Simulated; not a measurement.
# Bands by layer and vacuum level of bilayer Se3Br, part 3 of 4

How far below the vacuum do the levels of bilayer Se3Br lie, and where along the normal do they sit?

DFT, PBE, plane-wave PAW, default files, scalar-relativistic.

So far, work function, upper face (eV): step 3 (relaxation) 5.55.

In doubt: the core-hole state may not be the lowest (step 5), which bears on core levels.

### Step 4. Bands by layer (continued)

Sums over each group's atoms; a table of it gives point samples, which can step over narrow peaks. The DOS of the group by E, zero at the Fermi level; values in states/eV:

| E (eV) | layer 2: Se 4p | layer 1: Br 4p | layer 1: Se 4p | layer 2: Se 4s | layer 1: Se 4s | layer 1: Br 4s |
| --- | --- | --- | --- | --- | --- | --- |
| -18 | 0 | 0 | 0 | 0 | 0 | 0 |
| -17 | 2.3e-4 | 5.6e-4 | 0.00214 | 1.6e-4 | 0.0272 | 0.0944 |
| -16 | 0.00141 | 0.0112 | 0.217 | 4.3e-4 | 0.0807 | 1.97 |
| -15 | 0.0129 | 2.0e-4 | 8.3e-4 | 0.457 | 4.3e-6 | 7.3e-4 |
| -14 | 0.0813 | 2.7e-4 | 5.8e-4 | 0.607 | 3.6e-4 | 8.6e-4 |
| -13 | 0.157 | 0.0677 | 0.00187 | 0.966 | 0.363 | 0.00532 |
| -12 | 0.148 | 0.0408 | 0.00432 | 1.24 | 0.397 | 0.0663 |
| -11 | 0.0202 | 0.00228 | 5.8e-4 | 0.173 | 0.110 | 0.0336 |
| -10 | 0.0142 | 9.3e-6 | 2.1e-5 | 0.275 | 2.2e-6 | 0 |
| -9 | 0 | 0 | 0 | 1.0e-5 | 0 | 0 |
| -8 | 0 | 0 | 0 | 0 | 0 | 0 |
| -7 | 2.3e-4 | 0.0867 | 0.0642 | 6.9e-5 | 2.3e-4 | 1.9e-4 |
| -6 | 0.684 | 0.483 | 0.331 | 0.00752 | 0.0192 | 0.00830 |
| -5 | 0.878 | 0.712 | 0.417 | 0.0198 | 0.0261 | 0.0101 |
| -4 | 1.13 | 1.05 | 0.404 | 0.0429 | 0.0293 | 0.0141 |
| -3 | 1.41 | 2.08 | 0.134 | 0.0417 | 0.0993 | 0.00683 |
| -2 | 1.74 | 0.168 | 0.274 | 0.0774 | 0.00377 | 4.3e-4 |
| -1 | 1.60 | 0.173 | 1.76 | 0.0548 | 0.00723 | 0.0409 |
| 0 | 1.41 | 0.454 | 1.18 | 0.0608 | 0.0142 | 0.0255 |
| 1 | 0.767 | 0.258 | 0.496 | 0.0274 | 0.00702 | 0.0134 |
| 2 | 0.611 | 0.410 | 0.684 | 0.0178 | 0.00674 | 0.00883 |
| 3 | 0.406 | 0.345 | 0.484 | 0.00786 | 0.00154 | 0.00203 |
| 4 | 0.923 | 2.4e-4 | 3.8e-4 | 0.0124 | 7.6e-6 | 4.0e-6 |
| 5 | 0.545 | 6.6e-4 | 0.00246 | 0.00329 | 2.7e-5 | 2.4e-5 |

This run's widths, added to any smearing of the DOS itself: Gaussian 0.1 eV, Lorentzian 0.05 eV plus 0.03 an eV of depth. Table of intensity by binding energy, zero at the Fermi level; values in % of the maximum within 13 eV:

| binding energy (eV) | 21.2 eV | 100 eV | 1486.7 eV | 5414.7 eV |
| --- | --- | --- | --- | --- |
| -1 | 0.780 | 0.435 | 0.881 | 0.524 |
| 0 | 32.4 | 13.5 | 32.5 | 16.8 |
| 1 | 74.2 | 33.0 | 76.9 | 39.9 |
| 2 | 39.8 | 15.1 | 44.4 | 24.2 |
| 3 | 96.2 | 38.8 | 87.2 | 46.2 |
| 4 | 67.1 | 26.9 | 62.5 | 32.8 |
| 5 | 51.0 | 20.9 | 47.8 | 25.0 |
| 6 | 35.2 | 14.4 | 32.9 | 17.0 |
| 7 | 8.42 | 3.86 | 7.64 | 4.11 |
| 8 | 1.01 | 1.35 | 1.83 | 1.54 |
| 9 | 0.505 | 2.08 | 2.44 | 2.59 |
| 10 | 0.516 | 8.41 | 10.5 | 12.6 |
| 11 | - | 22.4 | 22.5 | 26.3 |
| 12 | - | 67.1 | 63.1 | 72.6 |
| 13 | - | 51.8 | 51.9 | 59.4 |
| 14 | - | 20.7 | 25.6 | 30.5 |
| 15 | - | 20.4 | 20.7 | 24.5 |
| 16 | - | 87.3 | 62.7 | 69.6 |
| 17 | - | 24.2 | 17.4 | 19.5 |
| 18 | - | 4.04 | 3.08 | 3.43 |

Maxima picked by a test of local sharpness, so broad peaks and shoulders can be missing; peaks within 0.45 eV of a curve's cut are left out. Valence peaks, by row:

| photon energy (eV) | binding energy (eV) | height (% of the maximum within 13 eV) | main shell | its share (%) |
| --- | --- | --- | --- | --- |
| 21.2 | 5.8 | 38.91 | Br 4p | 54.08 |
| 21.2 | 5.2 | 54.28 | Br 4p | 56.96 |
| 21.2 | 4.2 | 77.71 | Br 4p | 58.81 |
| 21.2 | 3.1 | 100 | Br 4p | 74.16 |
| 21.2 | 2.1 | 41.25 | Se 4p | 77.61 |
| 21.2 | 1.15 | 72.96 | Se 4p | 92.05 |
| 21.2 | 0.7 | 97.33 | Se 4p | 86.98 |
| 21.2 | 0.1 | 51.42 | Se 4p | 75.52 |
| 100 | 16 | 87.84 | Br 4s | 92 |
| 100 | 12.4 | 100 | Se 4s | 91.73 |
| 100 | 5.8 | 15.69 | Br 4p | 45.02 |
| 100 | 5.2 | 22.7 | Br 4p | 45.72 |
| 100 | 4.2 | 32.45 | Br 4p | 47.26 |
| 100 | 3.15 | 40.13 | Br 4p | 61.72 |
| 100 | 2.05 | 15.3 | Se 4p | 66.3 |
| 100 | 1.2 | 34.05 | Se 4p | 75.26 |
| 100 | 0.7 | 42.24 | Se 4p | 76.45 |
| 100 | 0.1 | 21.06 | Se 4p | 68.9 |
| 1487 | 16 | 63.08 | Br 4s | 88.06 |
| 1487 | 12.35 | 88.01 | Se 4s | 88.64 |
| 1487 | 5.75 | 36.22 | Se 4p | 51.85 |
| 1487 | 5.2 | 50.82 | Se 4p | 47.94 |
| 1487 | 4.2 | 73.64 | Br 4p | 46.67 |
| 1487 | 3.15 | 90.7 | Br 4p | 61.2 |
| 1487 | 2.1 | 45.69 | Se 4p | 78.98 |
| 1487 | 1.2 | 77.17 | Se 4p | 87.89 |
| 1487 | 0.7 | 100 | Se 4p | 85.4 |
| 1487 | 0.1 | 51.21 | Se 4p | 77.46 |
| 5415 | 16 | 70.06 | Br 4s | 90.32 |
| 5415 | 12.35 | 100 | Se 4s | 92.26 |
| 5415 | 5.2 | 26.71 | Se 4p | 44.48 |
| 5415 | 4.2 | 39.18 | Se 4p | 43.04 |
| 5415 | 3.15 | 48.15 | Br 4p | 54.81 |
| 5415 | 2.1 | 24.8 | Se 4p | 73.34 |
| 5415 | 1.2 | 40.63 | Se 4p | 80.2 |
| 5415 | 0.7 | 51.62 | Se 4p | 79.47 |
| 5415 | 0.1 | 26.15 | Se 4p | 73.3 |

From the Fermi level. The planar mean, electrostatic potential by z:

| z (Å) | planar mean, electrostatic potential (eV) |
| --- | --- |
| 0 | 5.59 |
| 1 | 5.69 |
| 2 | 5.69 |
| 3 | 5.69 |
| 4 | 5.69 |
| 5 | 5.68 |
| 6 | 5.35 |
| 7 | -1.49 |
| 8 | -7.49 |
| 9 | 3.50 |
| 10 | 4.51 |
| 11 | -8.00 |
| 12 | -7.94 |
| 13 | 4.85 |
| 14 | 5.47 |
| 15 | 5.49 |
| 16 | 5.49 |
| 17 | 5.49 |
| 18 | 5.49 |
| 19 | 5.56 |

Shapes are the site's partial DOS without matrix elements, which overweights lines from ligand s bands. Table of intensity by emission energy less the core level's binding energy, zero at the Fermi level; read off at these points; 7 of 10 lines; values in % of the unpolarised maximum:

| emission energy less the core level's binding energy (eV) | Br K-beta valence | Br K-beta valence, E along x | Br K-beta valence, E along y | Br K-beta valence, E along z | Br L3-N1 | Se K-beta valence | Se K-beta valence, E along x |
| --- | --- | --- | --- | --- | --- | --- | --- |
| -18.0 | 1.92 | 2.11 | 2.11 | 1.53 | 21.7 | 2.40 | 2.88 |
| -17.0 | 2.43 | 2.76 | 2.76 | 1.76 | 61.6 | 3.50 | 4.42 |
| -16.0 | 3.06 | 3.56 | 3.56 | 2.06 | 99.4 | 4.65 | 6.02 |
| -15.0 | 3.93 | 4.68 | 4.68 | 2.42 | 49.9 | 5.34 | 6.92 |
| -14.0 | 5.61 | 6.96 | 6.96 | 2.89 | 18.9 | 6.33 | 8.22 |
| -13.0 | 8.10 | 10.4 | 10.4 | 3.52 | 13.0 | 7.22 | 9.33 |
| -12.0 | 9.16 | 11.6 | 11.6 | 4.36 | 13.6 | 7.54 | 9.51 |
| -11.0 | 8.83 | 10.5 | 10.5 | 5.51 | 9.04 | 7.54 | 9.13 |
| -10.0 | 9.79 | 11.1 | 11.1 | 7.19 | 4.21 | 8.05 | 9.33 |
| -9.0 | 13.3 | 15.0 | 15.0 | 9.85 | 2.50 | 10.0 | 11.5 |
| -8.0 | 21.2 | 24.6 | 24.6 | 14.4 | 1.85 | 15.0 | 17.6 |
| -7.0 | 36.7 | 43.6 | 43.6 | 22.8 | 1.77 | 25.7 | 31.4 |
| -6.0 | 58.1 | 66.9 | 66.9 | 40.6 | 2.26 | 42.7 | 52.6 |
| -5.0 | 80.4 | 81.5 | 81.5 | 78.2 | 2.81 | 59.6 | 69.1 |
| -4.6 | 88.7 | 83.2 | 83.2 | 99.6 | 2.91 | 65.2 | 72.3 |
| -4.0 | 98.0 | 81.2 | 81.2 | 132 | 2.82 | 72.0 | 73.1 |
| -3.7 | 99.9 | 78.3 | 78.3 | 143 | 2.67 | 74.9 | 72.0 |
| -3.3 | 97.9 | 72.2 | 72.2 | 149 | 2.42 | 78.6 | 69.5 |
| -3.0 | 92.5 | 66.0 | 66.0 | 145 | 2.25 | 81.6 | 67.5 |
| -2.0 | 61.8 | 42.1 | 42.1 | 101 | 2.85 | 93.9 | 63.4 |
| -1.0 | 39.6 | 27.7 | 27.7 | 63.0 | 5.01 | 98.7 | 59.5 |
| 0.0 | 26.2 | 19.0 | 19.0 | 40.1 | 2.71 | 70.2 | 41.0 |
| 1.0 | 15.6 | 11.6 | 11.6 | 23.3 | 0.977 | 35.6 | 21.4 |

Broadened DOS, unweighted empty DOS against E, zero at the Fermi level; read off at these points:

| E (eV) | broadened DOS, unweighted empty DOS (states/eV/cell) |
| --- | --- |
| -0.93 | 2.9e-5 |
| -0.72 | 0.00128 |
| -0.53 | 0.0244 |
| -0.33 | 0.207 |
| -0.12 | 0.807 |
| -0.03 | 1.22 |
| 0.07 | 1.58 |
| 0.28 | 1.89 |
| 0.38 | 1.90 |
| 0.47 | 1.87 |
| 0.68 | 1.74 |
| 0.88 | 1.64 |
| 1.07 | 1.68 |
| 1.27 | 1.67 |
| 1.48 | 1.42 |
| 1.68 | 1.20 |
| 1.88 | 1.36 |
| 2.08 | 1.69 |
| 2.27 | 1.85 |
| 2.48 | 1.79 |
| 2.67 | 1.56 |
| 2.88 | 1.38 |
| 3.08 | 1.41 |
| 3.27 | 1.35 |
| 3.48 | 1.13 |
| 3.67 | 1.01 |
| 3.88 | 0.940 |
| 4.08 | 0.790 |
| 4.28 | 0.752 |
| 4.47 | 1.01 |
| 4.67 | 1.37 |
| 4.88 | 1.63 |

The spectra weight each projected shell by its atomic cross section (Dirac–Hartree–Slater) and angular factor, for linear light with the analyser at 0° from the polarisation. Broadening, on top of any smearing of the DOS itself: a Gaussian of 0.1 eV and a Lorentzian of 0.05 eV plus 0.03 times the binding energy (full widths), Fermi edge at 77 K. Each atom is damped by exp[−depth/(λ cos θ)], θ = 45° from the normal, λ from the universal curve. Curves are cut 10 eV under the photon energy, above any shell that the free atom's threshold puts out of reach, or at the lower edge of the window: 11 eV at 21.2 eV, 18.7 eV at 100 eV, 18.7 eV at 1486.7 eV and 18.7 eV at 5414.7 eV. Dipole terms alone, which is rough above 3 keV; no background, satellites or final-state effects.

Share of each shell in the spectrum's area (%), by photon energy:

| shell | 21.2 eV | 100 eV | 1486.7 eV | 5414.7 eV |
| --- | --- | --- | --- | --- |
| Br 4s | 0.0 | 28.0 | 13.9 | 19.9 |
| Br 4p | 45.8 | 13.0 | 21.0 | 12.6 |
| Se 4s | 0.0 | 42.6 | 30.1 | 45.9 |
| Se 4p | 54.2 | 16.4 | 35.0 | 21.6 |

Regions along c: top from 10.5 to 15.6 Å, middle from 8.6 to 10.5 Å. The middle region lies between layers and holds no atom.

States with weight above 0.08 nearest the zero at M of the zone, within the window kept, -6.9 to 3.9 eV (levels that the program groups as degenerate share a row):

| E (eV) | weight, total | weight, top | weight, middle | spin |
| --- | --- | --- | --- | --- |
| -6.19 | 1.00 | 0.00 | 0.08 | down |
| -6.19 | 1.00 | 0.00 | 0.08 | up |
| -2.85 | 1.00 | 0.89 | 0.10 | down |
| -2.85 | 1.00 | 0.89 | 0.10 | up |
| -1.05 | 2.00 | 0.02 | 0.55 | down |
| -1.05 | 2.00 | 0.02 | 0.55 | up |
| -0.90 | 1.00 | 0.77 | 0.22 | down |
| -0.90 | 1.00 | 0.77 | 0.22 | up |
| 3.43 | 2.00 | 1.84 | 0.14 | down |
| 3.43 | 2.00 | 1.84 | 0.14 | up |

States with weight above 0.08 nearest the zero at Γ of the zone, within the window kept, -6.9 to 3.9 eV (levels that the program groups as degenerate share a row):

| E (eV) | weight, total | weight, top | weight, middle | spin |
| --- | --- | --- | --- | --- |
| -3.22 | 1.00 | 0.25 | 0.19 | down |
| -3.22 | 1.00 | 0.25 | 0.19 | up |
| 0.19 | 1.00 | 0.80 | 0.18 | down |
| 0.19 | 1.00 | 0.80 | 0.18 | up |
| 1.17 | 1.00 | 0.01 | 0.26 | down |
| 1.17 | 1.00 | 0.01 | 0.26 | up |
| 2.31 | 2.00 | 1.92 | 0.08 | down |
| 2.31 | 2.00 | 1.92 | 0.08 | up |
| 3.62 | 2.00 | 0.00 | 0.12 | up |
| 3.62 | 2.00 | 0.00 | 0.12 | down |

States with weight above 0.08 nearest the zero at X of the zone, within the window kept, -6.9 to 3.9 eV (levels that the program groups as degenerate share a row):

| E (eV) | weight, total | weight, top | weight, middle | spin |
| --- | --- | --- | --- | --- |
| -1.37 | 1.00 | 0.57 | 0.04 | down |
| -1.37 | 1.00 | 0.57 | 0.04 | up |
| -1.30 | 1.00 | 0.63 | 0.10 | down |
| -1.30 | 1.00 | 0.63 | 0.10 | up |
| -0.98 | 1.00 | 0.11 | 0.12 | down |
| -0.98 | 1.00 | 0.11 | 0.12 | up |
| -0.92 | 1.00 | 0.02 | 0.08 | down |
| -0.92 | 1.00 | 0.02 | 0.08 | up |
| -0.69 | 1.00 | 0.45 | 0.12 | down |
| -0.69 | 1.00 | 0.45 | 0.12 | up |

The largest force component on a free atom is 0.139 eV/Å. The relaxation held a dispersion term that this run leaves out, so the two needn't agree; the term doesn't enter the levels. The work function differs by 0.06 eV from that of the relaxation's coarser mesh, a measure of the mesh error. The starting moments died away, so the state found is non-magnetic. At the Fermi level the DOS is 3.52 states/eV a cell, and on the broadened curves Se 4p holds 81 % of the total there.

### Step 5. Core levels by total-energy differences

System of this step: Se3Br. The cell holds 16 atoms: 4 Br and 12 Se. Cell: a = 7.605 Å, b = 7.605 Å, c = 19.241 Å, α = 90.0°, β = 90.0°, γ = 90.0°. It derives from Se3Br. How the cell was made: sheets cut from a layered crystal; 2 sheets. Regions: L1, 8 atoms (4 Se and 4 Br); L2, 8 atoms (8 Se). Vacuum lies along c.

XPS shifts tell sites apart. Each chosen atom gets a core hole in a self-consistent pass of its own, in a cell repeated 2×2×1 to part the hole from its images.

input.yaml reads:

```yaml
crystal:
  lattice:
    - [7.604968, 0.0, 0.0]
    - [0.0, 7.604968, 0.0]
    - [0.0, 0.0, 19.24095]
  atoms:
    - { symbol: Br, position: [0.25, 0.25, 0.6002976301], spin: 0.3 }
    - { symbol: Br, position: [0.25, 0.75, 0.6002976301], spin: 0.3 }
    - { symbol: Br, position: [0.75, 0.25, 0.6002976301], spin: 0.3 }
    - { symbol: Br, position: [0.75, 0.75, 0.6002976301], spin: 0.3 }
    - { symbol: Se, position: [0.0, 0.0, 0.5886433554], spin: 0.3 }
    - { symbol: Se, position: [0.0, 0.5, 0.5886433554], spin: 0.3 }
    - { symbol: Se, position: [0.5, 0.0, 0.5886433554], spin: 0.3 }
    - { symbol: Se, position: [0.5, 0.5, 0.5886433554], spin: 0.3 }
    - { symbol: Se, position: [0.0, 0.25, 0.4055295072], spin: 0.3 }
    - { symbol: Se, position: [0.0, 0.75, 0.4055295072], spin: 0.3 }
    - { symbol: Se, position: [0.5, 0.25, 0.4055295072], spin: 0.3 }
    - { symbol: Se, position: [0.5, 0.75, 0.4055295072], spin: 0.3 }
    - { symbol: Se, position: [0.25, 0.0, 0.4055295072], spin: 0.3 }
    - { symbol: Se, position: [0.25, 0.5, 0.4055295072], spin: 0.3 }
    - { symbol: Se, position: [0.75, 0.0, 0.4055295072], spin: 0.3 }
    - { symbol: Se, position: [0.75, 0.5, 0.4055295072], spin: 0.3 }
magnetization:
  spin_polarized: true
kpoints:
  mp_grid: { grid: [6, 6, 1] }
scf:
  occupations: { method: fermi_dirac, width: 0.05 }
  n_extra_bands: 8
hamiltonian:
  xc: pbe
  pseudopotentials: { kind: paw }
output:
  forces: true
  write_potential: true
  volumetric_format: []
  core_levels: { shells: { Se: "3d", Br: "3d" }, counted_from: fermi_level }
efield:
  axis: 3
  dipole_correction: true
```

The run is started by

```sh
$ dft run input.yaml --threads 4 --pin off --max-ram 8192MiB --backend cpu --events-out ev --progress --plain --runs-dir out
```

Numbers of over 12 decimals in the logs are rounded to 6 here.

The log of the run:

```text
Warning: the band count 118 (scf.n_extra_bands) hosts the net moment |M| = 4.8000 μB (N_el = 220) but caps the reachable moment at 2·n_bands − N_el = 16.0000 μB, below the 135 bands that the automatic rule leaves for it — a moment growing past the seed, or the majority channel's smearing tail, pins there with fewer empty majority states than that count leaves; raise or omit scf.n_extra_bands unless the cap is intended
[...]
Crystal: 16 atoms, lattice volume = 1112.811 Å³
Basis set: ecut = 420 eV, 21745 PW (Γ), exchange–correlation on 108×108×270 points (8 copies of the dense FFT grid, shifted against one another)
Bands: 118, of which v1, the nominal top of the filled ones, is band 110 counted from 1 (109 counted from 0)
Symmetry: 32 space group operations
k-points: 10 of 36
[...]
Starting moments: Σ|m| = 4.8 μB on 16 of 16 sites
[...]
SCF iter  15: F=-76756.730143 eV  HF=-76756.730143 eV  |F-HF|=7.28e-11  |Δ(HF+E_count)|=   2.37e-9  Δρ=4.08e-8 (↑4.08e-8 ↓3.73e-8)  dr2=7.86e-12  dr2_m=1.49e-11  M=-0.000 μB ∫|m|=0.000 μB  ethr=1.00e-12  p=0.047 e·Å  D=7.62e-3 V/Å  ΔV_dip=-0.15 eV  dr2_dipole=1.06e-12  V_vac-E_F(+/−)=5.54/5.68 eV  ⟨swp⟩=5.0  Hψ=13260  notcnv=0
SCF 1 converged in 15 iterations: F = -76756.730143 eV  dr2 = 7.86e-12
[...]
── core hole 1/3: 3d of Br 0 ──
── 3d of Br 0: 68.400 eV over the cell without the hole, in 8 iterations ──
── core hole 2/3: 3d of Se 4 ──
── 3d of Se 4: 52.957 eV over the cell without the hole, in 11 iterations ──
── core hole 3/3: 3d of Se 8 ──
── 3d of Se 8: 53.399 eV over the cell without the hole, in 10 iterations ──
SCF converged after 15 iterations
Magnetization: -0.0000 μB (110.0000 up, 110.0000 down)
Absolute magnetization: 0.0000 μB (∫|ρ↑−ρ↓|, with the PAW one-centre terms)
[...]
Per-site moments (μB) at R_I (Å): [(1.0244785823945218e-7, 1.112965), (1.0244785812941944e-7, 1.112965), (1.0244785817616576e-7, 1.112965), (1.0244785809332657e-7, 1.112965), (7.697109055780598e-7, 1.112965), (7.697109054968845e-7, 1.112965), (7.697109055120409e-7, 1.112965), (7.697109056104341e-7, 1.112965), (-5.465379795660836e-7, 1.109114), (-5.465379795702047e-7, 1.109114), (-5.465379794882412e-7, 1.109114), (-5.465379795504179e-7, 1.109114), (-5.465379795004186e-7, 1.109114), (-5.465379794607138e-7, 1.109114), (-5.465379795654814e-7, 1.109114), (-5.465379796302195e-7, 1.109114)]
Free energy (F): -76756.730143 eV
[...]
Internal energy: -76756.657590 eV  (E = F + TS)
E sigma→0 (E₀):  -76756.693866 eV
Entropy (-TS):   -0.072553 eV (-4.535 meV/atom)
Fermi energy:    -0.992889 eV
Dipole field:    D = 0.007621 V/Å  (p = 0.046869 e·Å, saw-weighted, corrected)
Work function:   Φ+ = 5.5367 eV   Φ− = 5.6833 eV
[...]
--- Forces (eV/Å), atoms counted from 1 ---
  atom   1  Br     0.00000000     0.00000000     0.10303435
  atom   2  Br     0.00000000     0.00000000     0.10303435
  atom   3  Br     0.00000000     0.00000000     0.10303435
  atom   4  Br     0.00000000     0.00000000     0.10303435
  atom   5  Se     0.00000000    -0.00000000     0.06818131
  atom   6  Se     0.00000000    -0.00000000     0.06818131
  atom   7  Se     0.00000000    -0.00000000     0.06818131
  atom   8  Se     0.00000000    -0.00000000     0.06818131
  atom   9  Se    -0.00000000    -0.00000000    -0.08560796
  atom  10  Se    -0.00000000    -0.00000000    -0.08560796
  atom  11  Se    -0.00000000    -0.00000000    -0.08560796
  atom  12  Se    -0.00000000    -0.00000000    -0.08560796
  atom  13  Se    -0.00000000     0.00000000    -0.08560796
  atom  14  Se    -0.00000000     0.00000000    -0.08560796
  atom  15  Se    -0.00000000     0.00000000    -0.08560796
  atom  16  Se    -0.00000000     0.00000000    -0.08560796
  max |Σ_I F_I| component: 1.05e-6 eV/Å
--- Band table (eV; the first three rows and the last of 20) ---
  k-point 0 ↑: bands = [... 106 lower, -2.0554, -1.9894, -1.9894, -1.9326, -1.9326, -1.8577, -1.6682, -1.6682, ... 4 higher]
  k-point 1 ↑: bands = [... 106 lower, -1.7768, -1.7000, -1.6232, -1.4848, -1.3446, -1.0799, -0.8541, -0.7958, ... 4 higher]
  k-point 2 ↑: bands = [... 106 lower, -1.1936, -1.1339, -0.9402, -0.6659, -0.5740, -0.2554, -0.2354, -0.1778, ... 4 higher]
  k-point 9 ↓: bands = [... 106 lower, -1.5540, -1.5540, -1.1433, -1.1433, -1.1433, -1.1433, -0.9015, -0.9015, ... 4 higher]
--- Core levels from the Fermi level (as output.core_levels.counted_from types it; a hole's nearest image at 7.6 Å) ---
  atom         alike  shell      binding/eV   shift/eV difference/eV images/eV   SCF
  Br 0             4     3d          68.400     +0.000        68.400         –     8
  Se 4             4     3d          52.957     +0.000        52.957         –    11
  Se 8             8     3d          53.399     +0.442        53.399         –    10
  the dataset of Br with a 3d hole: scattering error 0.012 eV (0.002 eV in the local channel); free atom: scalar-relativistic, large and small components
  the two lines of Br's 3d: 3d3/2 +0.616 eV and 3d5/2 -0.411 eV off its levels, 2 : 3 in strength
  the dataset of Se with a 3d hole: scattering error 0.004 eV; free atom: scalar-relativistic, large and small components
  the two lines of Se's 3d: 3d3/2 +0.507 eV and 3d5/2 -0.338 eV off its levels, 2 : 3 in strength
  Br 0 3d: seeded_moment_not_kept, stability_check_not_made
  Se 4 3d: seeded_moment_not_kept, stability_check_not_made
  Se 8 3d: seeded_moment_not_kept, stability_check_not_made
```

Wall time 5.5 min (4 threads of AMD EPYC 7B13 (Zen 3), shared host); peak memory 5 GiB.

This step gave:

```yaml
free_energy: -76756.7301 eV
energy_at_zero_smearing: -76756.6939 eV
smearing_term_ts: 0.07255 eV
fermi_energy: -0.9929 eV
symmetry_operations: 32
work_function_upper_face: 5.537 eV
work_function_lower_face: 5.683 eV
```

Levels are total-energy differences with one electron taken from the core. The electron goes to the Fermi level, so the difference is a binding energy from E_F. The hole's nearest image is 7.6 Å away.

| atom | region | shell | level (eV) | shift (eV) | potential at nucleus, shift (V) | j lines (eV) | doubts |
| --- | --- | --- | --- | --- | --- | --- | --- |
| Br1 | layer 1 | 3d | 68.40 | - | +0.00 | 69.02 / 67.99 | seeded moment not kept, stability check not made |
| Se5 | layer 1 | 3d | 52.96 | -0.44 | -0.24 | 53.46 / 52.62 | seeded moment not kept, stability check not made |
| Se9 | layer 2 | 3d | 53.40 | +0.00 | +0.00 | 53.91 / 53.06 | seeded moment not kept, stability check not made |

Levels of p, d and f shells are means over their two j lines, weighted by degeneracy; the splitting comes from the atom's own solve. Shifts count from the last listed atom of each element. A higher potential at the nucleus binds core electrons more tightly, so that column is a rough initial-state shift.

(Part 3 of 4 ends here.)

[Logs are printed without paths, hosts, clocks, repeated set-up lines and the standing remarks that a program may print on its own settings, such as how far it seeks lower states.]

[Hosts, paths, dates, database ids (printed as entryN), source tags and the programs' standing remarks are cut or masked in the printed files.]

[Maps of the electrostatic potential energy from the program leave out the sawtooth potential of an applied field or a dipole correction, so their vacuum need not be flat; work functions include it.]
